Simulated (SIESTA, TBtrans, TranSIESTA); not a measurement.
# Green-function transport: 1,9-nonanediamine between adatoms on two Au(111) faces, 3 x 3 cell (partly relaxed at zero bias, lead layers held), part 3 of 3

The experiment to be met: conductance 6.2e-6 G₀ at 300 K (scanning-tunnelling-microscope break junction, peak of the conductance histogram; Amine-Linked Single Molecule Circuits: Systematic Trends Across Molecular Families (2008), arxiv:0803.0582). Which level of theory is enough for the transmission of 1,9-nonanediamine between adatoms on two Au(111) faces, 3 x 3 cell (partly relaxed at zero bias, lead layers held)? The current runs along the third cell vector; the first and last atoms are layers of the leads.

SIESTA 5.4.2, TBtrans 5.4.2 and TranSIESTA 5.4.2; PBE, numerical atomic orbitals (DZP, SZP on the leads), PseudoDojo norm-conserving files converted to PSML; other levels are named step by step (the session's first sound run).

So far, transmission at the Fermi level: step 5 (T(E) at 0 V, 107 atoms, case PBE, DZP, SZP on leads …) 8.4e-6. Also open channels of the lead: step 5 7.69.

### 7. T(E) at 0 V, 43 atoms

This step: PBE, numerical atomic orbitals (DZP), PseudoDojo norm-conserving files converted to PSML; open system by non-equilibrium Green functions (TBtrans 5.4.2).

Input file TBT.fdf:

```
TS.Voltage 0 eV
%block TBT.k
  1 0 0 0.0
  0 1 0 0.0
  0 0 1 0.0
%endblock TBT.k
%block TBT.Contour.line
  from -2.0125 eV to 2.0125 eV
  delta 0.025 eV
  method mid-rule
%endblock TBT.Contour.line
TBT.T.Bulk true
TBT.DOS.Gf true
TBT.T.Eig 3
TBT.Elecs.Eta 0.0001 eV
TBT.DOS.A true
TBT.Current.Orb true
%include DEV.fdf
```

Started as:

```console
$ OMP_NUM_THREADS=1 mpirun -n 8 tbtrans TBT.fdf > chain.tbt0.out
```

What it wrote:

```text
[set-up: chosen lines alone; mixer, timer, moment and ruler lines and repeats of a warning are left out throughout]
                           *  WELCOME TO TBtrans  *
reinit: Reading from file TBT.fdf
reinit: System Label: DEV
tbt: Number of transport k-points = 1
tbt: Electronic temperature (reference)             =  300.0000 K
tbt: No applied bias
tbt:           >> Electrodes <<
tbt: >> Left
tbt:   Chemical shift                               =    0.000000 eV
tbt:   Electronic temperature                       =  300.000000 K
tbt:   Electrode self-energy imaginary Eta          =  0.1000E-03 eV
tbt: >> Right
tbt:   Chemical shift                               =    0.000000 eV
tbt:   Electronic temperature                       =  300.000000 K
tbt:   Electrode self-energy imaginary Eta          =  0.1000E-03 eV
ts:              >> TBtrans contour <<
 Left principal cell is perfect!
 Right principal cell is perfect!
Region (37): [A]-device
  [ 4 -- 40 ]
  [ 1 -- 3 ]
  [ 4 -- 6 ]
  [ 41 -- 43 ]
  [ 39 -- 40 ]
Region (6): [TRI] device region
tbt: [memory] sum of electrode and sparse: 2.933 MB
tbt: Estimated file size of DEV.TBT.nc: 31.839 MB
[...]
Currents (ensure entire Fermi function window):
Left -> Right, V [V] / I [A]:  0.00000     V /  0.00000     A
Left -> Right, V [V] / P [W]:  0.00000     V /  0.00000     W
```

Run time: 1.4 s. Hardware: 8 MPI ranks of Arm Neoverse V2, shared host; peak memory 0.27 GiB.

The run finished with changed settings (leads = "gold chains, as built"); it serves as a test.

The cycle met its tolerances with 0.31 electrons missing, so this case is not a sound solution and its transmission is not used. The charge balance is the check that shows it.

### 8. Self-consistent junction, 0 V, 107 atoms, case basis SZ, basis lead SZ

This step: PBE, numerical atomic orbitals (SZ, SZ on the leads), PseudoDojo norm-conserving files converted to PSML; periodic run of the junction (SIESTA 5.4.2).

System of this step: 1,9-nonanediamine between adatoms on two Au(111) faces, 3 x 3 cell as built, then partly relaxed. The cell holds 107 atoms: 74 Au, 22 H, 2 N and 9 C. Its edges and angles: a = 8.846 Å, b = 8.846 Å, c = 36.289 Å, α = 90.0°, β = 90.0°, γ = 60.0°. Regions: left electrode layer, 27 atoms (27 Au); scattering region, 53 atoms (20 Au, 22 H, 2 N and 9 C); right electrode layer, 27 atoms (27 Au). The structure's axis is c.

Changed here: basis SZ, basis lead SZ. A smaller basis is cheaper as a rule and a larger one more complete; the conductance shows what that is worth. The electrode was run again at this level first.

Input file DEV.fdf:

```
SystemLabel DEV
NumberOfAtoms 107
NumberOfSpecies 4
%block ChemicalSpeciesLabel
  1 79 Au
  2 1 H
  3 7 N
  4 6 C
%endblock ChemicalSpeciesLabel
LatticeConstant 1.0 Ang
%block LatticeVectors
  8.845906 0.000000 0.000000
  4.422953 7.660779 0.000000
  0.000000 0.000000 36.289205
%endblock LatticeVectors
AtomicCoordinatesFormat Ang
%block AtomicCoordinatesAndAtomicSpecies
  0.000000 0.000000 1.203775 1
  1.474318 2.553593 1.203775 1
  2.948635 5.107186 1.203775 1
  2.948635 0.000000 1.203775 1
  4.422953 2.553593 1.203775 1
  5.897271 5.107186 1.203775 1
  5.897271 0.000000 1.203775 1
  7.371588 2.553593 1.203775 1
  8.845906 5.107186 1.203775 1
  1.474318 0.851198 3.611326 1
  2.948635 3.404791 3.611326 1
  4.422953 5.958384 3.611326 1
  4.422953 0.851198 3.611326 1
  5.897271 3.404791 3.611326 1
  7.371588 5.958384 3.611326 1
  7.371588 0.851198 3.611326 1
  8.845906 3.404791 3.611326 1
  10.320223 5.958384 3.611326 1
  2.948635 1.702395 6.018877 1
  4.422953 4.255988 6.018877 1
  5.897271 6.809581 6.018877 1
  5.897271 1.702395 6.018877 1
  7.371588 4.255988 6.018877 1
  8.845906 6.809581 6.018877 1
  8.845906 1.702395 6.018877 1
  10.320223 4.255988 6.018877 1
  11.794541 6.809581 6.018877 1
  4.326565 2.380602 8.168074 1
  6.712777 3.257223 7.605425 2
  6.954916 1.712927 8.193015 2
[... 71 atom lines left out ...]
  5.897271 1.702395 35.085429 1
  7.371588 4.255988 35.085429 1
  8.845906 6.809581 35.085429 1
  8.845906 1.702395 35.085429 1
  10.320223 4.255988 35.085429 1
  11.794541 6.809581 35.085429 1
%endblock AtomicCoordinatesAndAtomicSpecies
XC.Functional GGA
XC.Authors PBE
PAO.BasisSize SZ
PAO.EnergyShift 0.01 Ry
PAO.SplitNorm 0.15
Mesh.Cutoff 250 Ry
ElectronicTemperature 300 K
Spin non-polarized
MaxSCFIterations 200
SCF.MustConverge true
SCF.DM.Tolerance 0.0001
SCF.H.Tolerance 0.001 eV
SCF.Mixer.Method Pulay
SCF.Mixer.Weight 0.05
SCF.Mixer.History 10
WriteMullikenPop 1
%block PAO.BasisSizes
  Au SZ
%endblock PAO.BasisSizes
%block kgrid.MonkhorstPack
  3 0 0 0.0
  0 3 0 0.0
  0 0 1 0.0
%endblock kgrid.MonkhorstPack
%block TS.Elecs
  Left
  Right
%endblock TS.Elecs
%block TS.Elec.Left
  HS ELEC.TSHS
  chemical-potential Left
  semi-inf-direction -A3
  electrode-position 1
  bulk false
  Eta 0.0001 eV
  Out-of-core true
  tbt.Out-of-core false
%endblock TS.Elec.Left
%block TS.Elec.Right
  HS ELEC.TSHS
  chemical-potential Right
  semi-inf-direction +A3
  electrode-position end -1
  bulk false
  Eta 0.0001 eV
  Out-of-core true
  tbt.Out-of-core false
%endblock TS.Elec.Right
%block TS.ChemPots
  Left
  Right
%endblock TS.ChemPots
%block TS.ChemPot.Left
  mu V/2
  contour.eq
    begin
      C-Left
      T-Left
    end
%endblock TS.ChemPot.Left
%block TS.Contour.C-Left
  part circle
  from -130.0 eV + V/2 to -10 kT + V/2
  points 40
  method g-legendre
%endblock TS.Contour.C-Left
%block TS.Contour.T-Left
  part tail
  from prev to inf
  points 10
  method g-fermi
%endblock TS.Contour.T-Left
%block TS.ChemPot.Right
  mu -V/2
  contour.eq
    begin
      C-Right
      T-Right
    end
%endblock TS.ChemPot.Right
%block TS.Contour.C-Right
  part circle
  from -130.0 eV - V/2 to -10 kT - V/2
  points 40
  method g-legendre
%endblock TS.Contour.C-Right
%block TS.Contour.T-Right
  part tail
  from prev to inf
  points 10
  method g-fermi
%endblock TS.Contour.T-Right
TS.Elecs.Neglect.Principal true
TS.Contours.Eq.Pole 2.5 eV
%block TS.Contours.nEq
  neq
%endblock TS.Contours.nEq
%block TS.Contour.nEq.neq
  part line
  from -|V|/2 - 5 kT to |V|/2 + 5 kT
  delta 0.02 eV
  method mid-rule
%endblock TS.Contour.nEq.neq
SaveElectrostaticPotential true
DM.UseSaveDM true
SolutionMethod diagon
TS.HS.Save true
```

Started as:

```console
$ OMP_NUM_THREADS=1 mpirun -n 8 siesta DEV.fdf > sz.scf0.out
```

What it wrote:

```text
[...]
initatomlists: Number of atoms, orbitals, and projectors:    107   806  2048
siesta: k-grid: Number of k-points = 5
Attempting to read DM from file... Failed...
InitMesh: MESH = 80 x 80 x 360 = 2304000
[...]
iscf     Eharris(eV)        E_KS(eV)     FreeEng(eV)     dDmax    Ef(eV) dHmax(eV)
[...]
scf:   18  -300330.063489  -300330.063485  -300330.140422  0.000071  1.722458  0.004007
   scf:   19  -300330.063485  -300330.063485  -300330.140424  0.000154  1.722512  0.001372
   scf:   20  -300330.063484  -300330.063485  -300330.140424  0.000023  1.722514  0.001211
   scf:   21  -300330.063481  -300330.063483  -300330.140425  0.000048  1.722518  0.000785
[...]
SCF Convergence by DM+H criterion
max |DM_out - DM_in|         :     0.0000479030
max |H_out - H_in|      (eV) :     0.0007852466
SCF cycle converged after 21 iterations
siesta:         Total = -300330.063483
siesta:         Fermi =       1.722518
dhscf: Vacuum level (max, mean) =    1.598055    1.061063 eV
Job completed
```

Run time: 56 s. Hardware: 8 MPI ranks; peak memory 1.8 GiB.

The largest force on an atom between the electrode layers is 3.4 eV/Å.

### 9. Transmission at zero bias, 107 atoms, case basis SZ, basis lead SZ

This step: PBE, numerical atomic orbitals (SZ, SZ on the leads), PseudoDojo norm-conserving files converted to PSML; Hamiltonian of the periodic cell between leads' self-energies (TBtrans 5.4.2).

Input file TBT.fdf:

```
TS.Voltage 0 eV
TBT.HS DEV.TSHS
%block TBT.k
  4 0 0 0.0
  0 4 0 0.0
  0 0 1 0.0
%endblock TBT.k
%block TBT.Contour.line
  from -0.62 eV to 0.62 eV
  delta 0.04 eV
  method mid-rule
%endblock TBT.Contour.line
TBT.T.Bulk true
TBT.DOS.Gf true
TBT.T.Eig 3
TBT.Elecs.Eta 0.0001 eV
%include DEV.fdf
```

Started as:

```console
$ OMP_NUM_THREADS=1 mpirun -n 8 tbtrans TBT.fdf > sz.tbt0.out
```

What it wrote:

```text
[set-up: chosen lines alone; mixer, timer, moment and ruler lines and repeats of a warning are left out throughout]
                           *  WELCOME TO TBtrans  *
reinit: Reading from file TBT.fdf
reinit: System Label: DEV
tbt: Number of transport k-points = 10
tbt: Electronic temperature (reference)             =  300.0000 K
tbt: No applied bias
tbt:           >> Electrodes <<
tbt: >> Left
tbt:   Chemical shift                               =    0.000000 eV
tbt:   Electronic temperature                       =  300.000000 K
[...]
tbt:   Electronic temperature                       =  300.000000 K
tbt:   Electrode self-energy imaginary Eta          =  0.1000E-03 eV
ts:              >> TBtrans contour <<
 Left principal cell is perfect!
 Right principal cell is perfect!
Region (53): [A]-device
  [ 28 -- 80 ]
  [ 1 -- 27 ]
  [ 28 -- 37 ]
  [ 81 -- 107 ]
  [ 63 -- 80 ]
Region (5): [TRI] device region
tbt: [memory] sum of electrode and sparse: 15.013 MB
tbt: Estimated file size of DEV.TBT.nc: 994.035 kB
[...]
Currents (ensure entire Fermi function window):
Left -> Right, V [V] / I [A]:  0.00000     V /  0.00000     A
Left -> Right, V [V] / P [W]:  0.00000     V /  0.00000     W
```

Wall time 83 s (8 MPI ranks); peak memory 0.56 GiB.

One spin. Table of transmission by energy, zero at the Fermi level:

```tsv
energy (eV)	transmission
-0.600	3.2e-5
-0.560	3.4e-5
-0.520	3.7e-5
-0.480	4.0e-5
-0.440	4.3e-5
-0.400	4.7e-5
-0.360	5.0e-5
-0.320	5.5e-5
-0.280	5.9e-5
-0.240	6.4e-5
-0.200	7.0e-5
-0.160	7.6e-5
-0.120	8.3e-5
-0.080	9.0e-5
-0.040	9.9e-5
0.000	1.1e-4
0.040	1.2e-4
0.080	1.3e-4
0.120	1.5e-4
0.160	1.6e-4
0.200	1.8e-4
0.240	2.0e-4
0.280	2.2e-4
0.320	2.5e-4
0.360	2.8e-4
0.400	3.2e-4
0.440	3.6e-4
0.480	4.1e-4
0.520	4.7e-4
0.560	5.4e-4
0.600	6.3e-4
```

The conductance is 1.1e-4 G0, 13 times that of the case PBE, DZP, SZP on leads, periodic. At the Fermi level one eigenchannel carries it, with T = 1.1e-4 (means over the transverse mesh). The thermopower is negative, since T(E) rises through the Fermi level.

### 10. The junction at zero bias, 107 atoms, case functional LDA

This step: LDA, numerical atomic orbitals (DZP, SZP on the leads), PseudoDojo norm-conserving files converted to PSML; periodic run of the junction (SIESTA 5.4.2).

Changed here: functional LDA. The functional moves the levels of the channel against the Fermi level. The electrode was run again at this level first.

Changes to DEV.fdf since step 8:

```diff
@@ -55,5 +55,5 @@
 %endblock AtomicCoordinatesAndAtomicSpecies
-XC.Functional GGA
-XC.Authors PBE
-PAO.BasisSize SZ
+XC.Functional LDA
+XC.Authors PW92
+PAO.BasisSize DZP
 PAO.EnergyShift 0.01 Ry
@@ -72,3 +72,3 @@
 %block PAO.BasisSizes
-  Au SZ
+  Au SZP
 %endblock PAO.BasisSizes
```

Started as:

```console
$ OMP_NUM_THREADS=1 mpirun -n 8 siesta DEV.fdf > lda.scf0.out
```

What it wrote:

```text
[...]
initatomlists: Number of atoms, orbitals, and projectors:    107  1215  2048
siesta: k-grid: Number of k-points = 5
Attempting to read DM from file... Failed...
InitMesh: MESH = 80 x 80 x 360 = 2304000
[...]
iscf     Eharris(eV)        E_KS(eV)     FreeEng(eV)     dDmax    Ef(eV) dHmax(eV)
[...]
scf:   21  -299354.005211  -299354.005213  -299354.048113  0.000075 -2.541066  0.003216
   scf:   22  -299354.005231  -299354.005224  -299354.048121  0.000124 -2.540764  0.002013
   scf:   23  -299354.005224  -299354.005224  -299354.048122  0.000020 -2.540776  0.001430
   scf:   24  -299354.005223  -299354.005224  -299354.048122  0.000020 -2.540788  0.000983
[...]
SCF Convergence by DM+H criterion
max |DM_out - DM_in|         :     0.0000200069
max |H_out - H_in|      (eV) :     0.0009827255
SCF cycle converged after 24 iterations
siesta:         Total = -299354.005224
siesta:         Fermi =      -2.540788
dhscf: Vacuum level (max, mean) =    1.287878    0.366500 eV
Job completed
```

Wall time 2.6 min (8 MPI ranks); peak memory 2.2 GiB.

The largest force on an atom between the electrode layers is 2.0 eV/Å; atoms there that the relaxation held count too.

### 11. Transmission at zero bias, 107 atoms, case functional LDA

This step: LDA, numerical atomic orbitals (DZP, SZP on the leads), PseudoDojo norm-conserving files converted to PSML; Hamiltonian of the periodic cell between leads' self-energies (TBtrans 5.4.2).

TBT.fdf is that of step 9.

Started as:

```console
$ OMP_NUM_THREADS=1 mpirun -n 8 tbtrans TBT.fdf > lda.tbt0.out
```

What it wrote:

```text
[set-up: chosen lines alone; mixer, timer, moment and ruler lines and repeats of a warning are left out throughout]
                           *  WELCOME TO TBtrans  *
reinit: Reading from file TBT.fdf
reinit: System Label: DEV
tbt: Number of transport k-points = 10
tbt: Electronic temperature (reference)             =  300.0000 K
tbt: No applied bias
tbt:           >> Electrodes <<
tbt: >> Left
tbt:   Chemical shift                               =    0.000000 eV
tbt:   Electronic temperature                       =  300.000000 K
[...]
tbt:   Electronic temperature                       =  300.000000 K
tbt:   Electrode self-energy imaginary Eta          =  0.1000E-03 eV
ts:              >> TBtrans contour <<
 Left principal cell is perfect!
 Right principal cell is perfect!
Region (53): [A]-device
  [ 28 -- 80 ]
  [ 1 -- 27 ]
  [ 28 -- 37 ]
  [ 81 -- 107 ]
  [ 63 -- 80 ]
Region (5): [TRI] device region
tbt: [memory] sum of electrode and sparse: 29.836 MB
tbt: Estimated file size of DEV.TBT.nc: 1.457 MB
[...]
Currents (ensure entire Fermi function window):
Left -> Right, V [V] / I [A]:  0.00000     V /  0.00000     A
Left -> Right, V [V] / P [W]:  0.00000     V /  0.00000     W
```

Run time: 2.8 min. Hardware: 8 MPI ranks; peak memory 0.8 GiB.

One spin. Transmission against energy, zero at the Fermi level:

```tsv
energy (eV)	transmission
-0.600	9.9e-6
-0.560	1.0e-5
-0.520	1.0e-5
-0.480	1.0e-5
-0.440	9.7e-6
-0.360	9.1e-6
-0.320	8.9e-6
-0.240	8.6e-6
-0.200	8.6e-6
-0.160	8.5e-6
-0.080	8.5e-6
-0.040	8.5e-6
0.000	8.5e-6
0.040	8.5e-6
0.080	1.1e-5
0.120	1.2e-5
0.160	1.2e-5
0.200	1.0e-5
0.240	8.7e-6
0.320	7.1e-6
0.360	6.7e-6
0.440	6.2e-6
0.480	6.1e-6
0.560	5.9e-6
0.600	5.9e-6
```

The conductance is 8.7e-6 G0, 2.1 % over that of the case PBE, DZP, SZP on leads, periodic. At the Fermi level one eigenchannel carries it, with T = 8.5e-6 (means over the transverse mesh).

### 12. The ladder of levels

This step: transmission of one junction over levels of basis, functional and code, with cost (SIESTA post-processed).

The levels are set side by side. They share one geometry, unless a row names other leads, so they differ by the settings that each row names.

Times from shared hosts; unsound rungs are left out. Ladder, by row:

```tsv
level	program	T at E_F, sum over listed spins	conductance (G0)	r.m.s. of T(E) from the first row	core-minutes, all zero-bias steps
PBE, DZP, SZP on leads, periodic	TBtrans	8.36e-6	8.55e-6	0	45.74
basis SZ, basis lead SZ	TBtrans	1.09e-4	1.10e-4	2.31e-4	19.37
functional LDA	TBtrans	8.47e-6	8.73e-6	5.14e-7	46.98
```

1e-10 stands for smaller values and for energies where a level's lead has no channel. The transmission by energy, zero at the Fermi level:

```tsv
energy (eV)	PBE, DZP, SZP on leads, periodic	basis SZ, basis lead SZ	functional LDA
-0.600	8.8e-6	3.2e-5	9.9e-6
-0.560	9.0e-6	3.4e-5	1.0e-5
-0.520	9.3e-6	3.7e-5	1.0e-5
-0.480	9.4e-6	4.0e-5	1.0e-5
-0.440	9.4e-6	4.3e-5	9.7e-6
-0.400	9.1e-6	4.7e-5	9.4e-6
-0.360	8.8e-6	5.0e-5	9.1e-6
-0.320	8.6e-6	5.5e-5	8.9e-6
-0.280	8.4e-6	5.9e-5	8.7e-6
-0.240	8.4e-6	6.4e-5	8.6e-6
-0.200	8.3e-6	7.0e-5	8.6e-6
-0.160	8.3e-6	7.6e-5	8.5e-6
-0.120	8.3e-6	8.3e-5	8.5e-6
-0.080	8.3e-6	9.0e-5	8.5e-6
-0.040	8.3e-6	9.9e-5	8.5e-6
0.000	8.4e-6	1.1e-4	8.5e-6
0.040	8.4e-6	1.2e-4	8.5e-6
0.080	9.9e-6	1.3e-4	1.1e-5
0.120	1.2e-5	1.5e-4	1.2e-5
0.160	1.2e-5	1.6e-4	1.2e-5
0.200	1.1e-5	1.8e-4	1.0e-5
0.240	9.5e-6	2.0e-4	8.7e-6
0.280	8.3e-6	2.2e-4	7.8e-6
0.320	7.5e-6	2.5e-4	7.1e-6
0.360	7.0e-6	2.8e-4	6.7e-6
0.400	6.7e-6	3.2e-4	6.4e-6
0.440	6.5e-6	3.6e-4	6.2e-6
0.480	6.4e-6	4.1e-4	6.1e-6
0.520	6.3e-6	4.7e-4	6.0e-6
0.560	6.3e-6	5.4e-4	5.9e-6
0.600	6.3e-6	6.3e-4	5.9e-6
```

### 13. Summary of results

| Property | Result |
| --- | --- |
| conductance, PBE, DZP, SZP on leads, periodic | 8.6e-6 G₀ |
| conductance, basis SZ, basis lead SZ | 1.1e-4 G₀ |
| conductance, functional LDA | 8.7e-6 G₀ |
| largest force component left on a free atom in the relaxation shown, at its settings | 0.110 eV/Å |
| conductance, measured | 6.20e-6 G₀ at 300 K (measured, scanning-tunnelling-microscope break junction, peak of the conductance histogram; Amine-Linked Single Molecule Circuits: Systematic Trends Across Molecular Families (2008), arxiv:0803.0582) |

In words: The conductance is 8.6e-6 G0 by PBE, DZP, SZP on leads, periodic and spans 8.6e-6 (PBE, DZP, SZP on leads, periodic) to 1.1e-4 G0 (basis SZ, basis lead SZ) over the 3 levels of the ladder counted here; side tests aren't counted. So the choice decides the result. Among rungs that give a conductance the cost spans 19 to 47 core-minutes on shared hosts, where costs within about 30 % count as alike and the number of cycles enters too; among the ladder's rungs the cheapest within 10 % of the conductance by PBE, DZP, SZP on leads, periodic is PBE, DZP, SZP on leads, periodic or functional LDA, a match at the Fermi level that need not hold over the whole curve. The measured conductance is 6.2e-6 G0, the most frequent value of many break-junction traces. The first level gives 1.4 times that; PBE, DZP, SZP on leads, periodic comes nearest (1.4 times) and basis SZ, basis lead SZ is farthest (18 times). One computed geometry stands for the whole ensemble, so nearness can be by chance. The relaxation did not reach its force limit, so the geometry of all these runs is only partly relaxed. Semilocal functionals misplace molecular levels, as a rule towards the Fermi level. The lower face lies in the electrode layer itself, so the junction's own Hamiltonian is kept there and the leads enter by their self-energies alone. In the case functional LDA T(E) doesn't run one way near the Fermi level; it lies from 8.5e-6 to 1.1e-5 within 0.08 eV. The transverse mesh and the energy step were not refined, so the conductance is not shown to be converged. Spin-orbit coupling is left out. Of the session's 14 records, 3 are not shown: repeated electrode runs and relaxations, cycles of the same form as earlier ones, some side tests of settings, or summaries that rest on unsound runs.

[Logs are printed without paths, hosts, clocks, repeated set-up lines and the standing remarks that a program may print on its own settings, such as how far it seeks lower states.]

[Hosts, paths, dates, database ids (printed as entryN), source tags and the programs' standing remarks are cut or masked in the printed files.]

[The hand estimate by Mott's formula is printed only where it lies within 25 % of the full integral.]
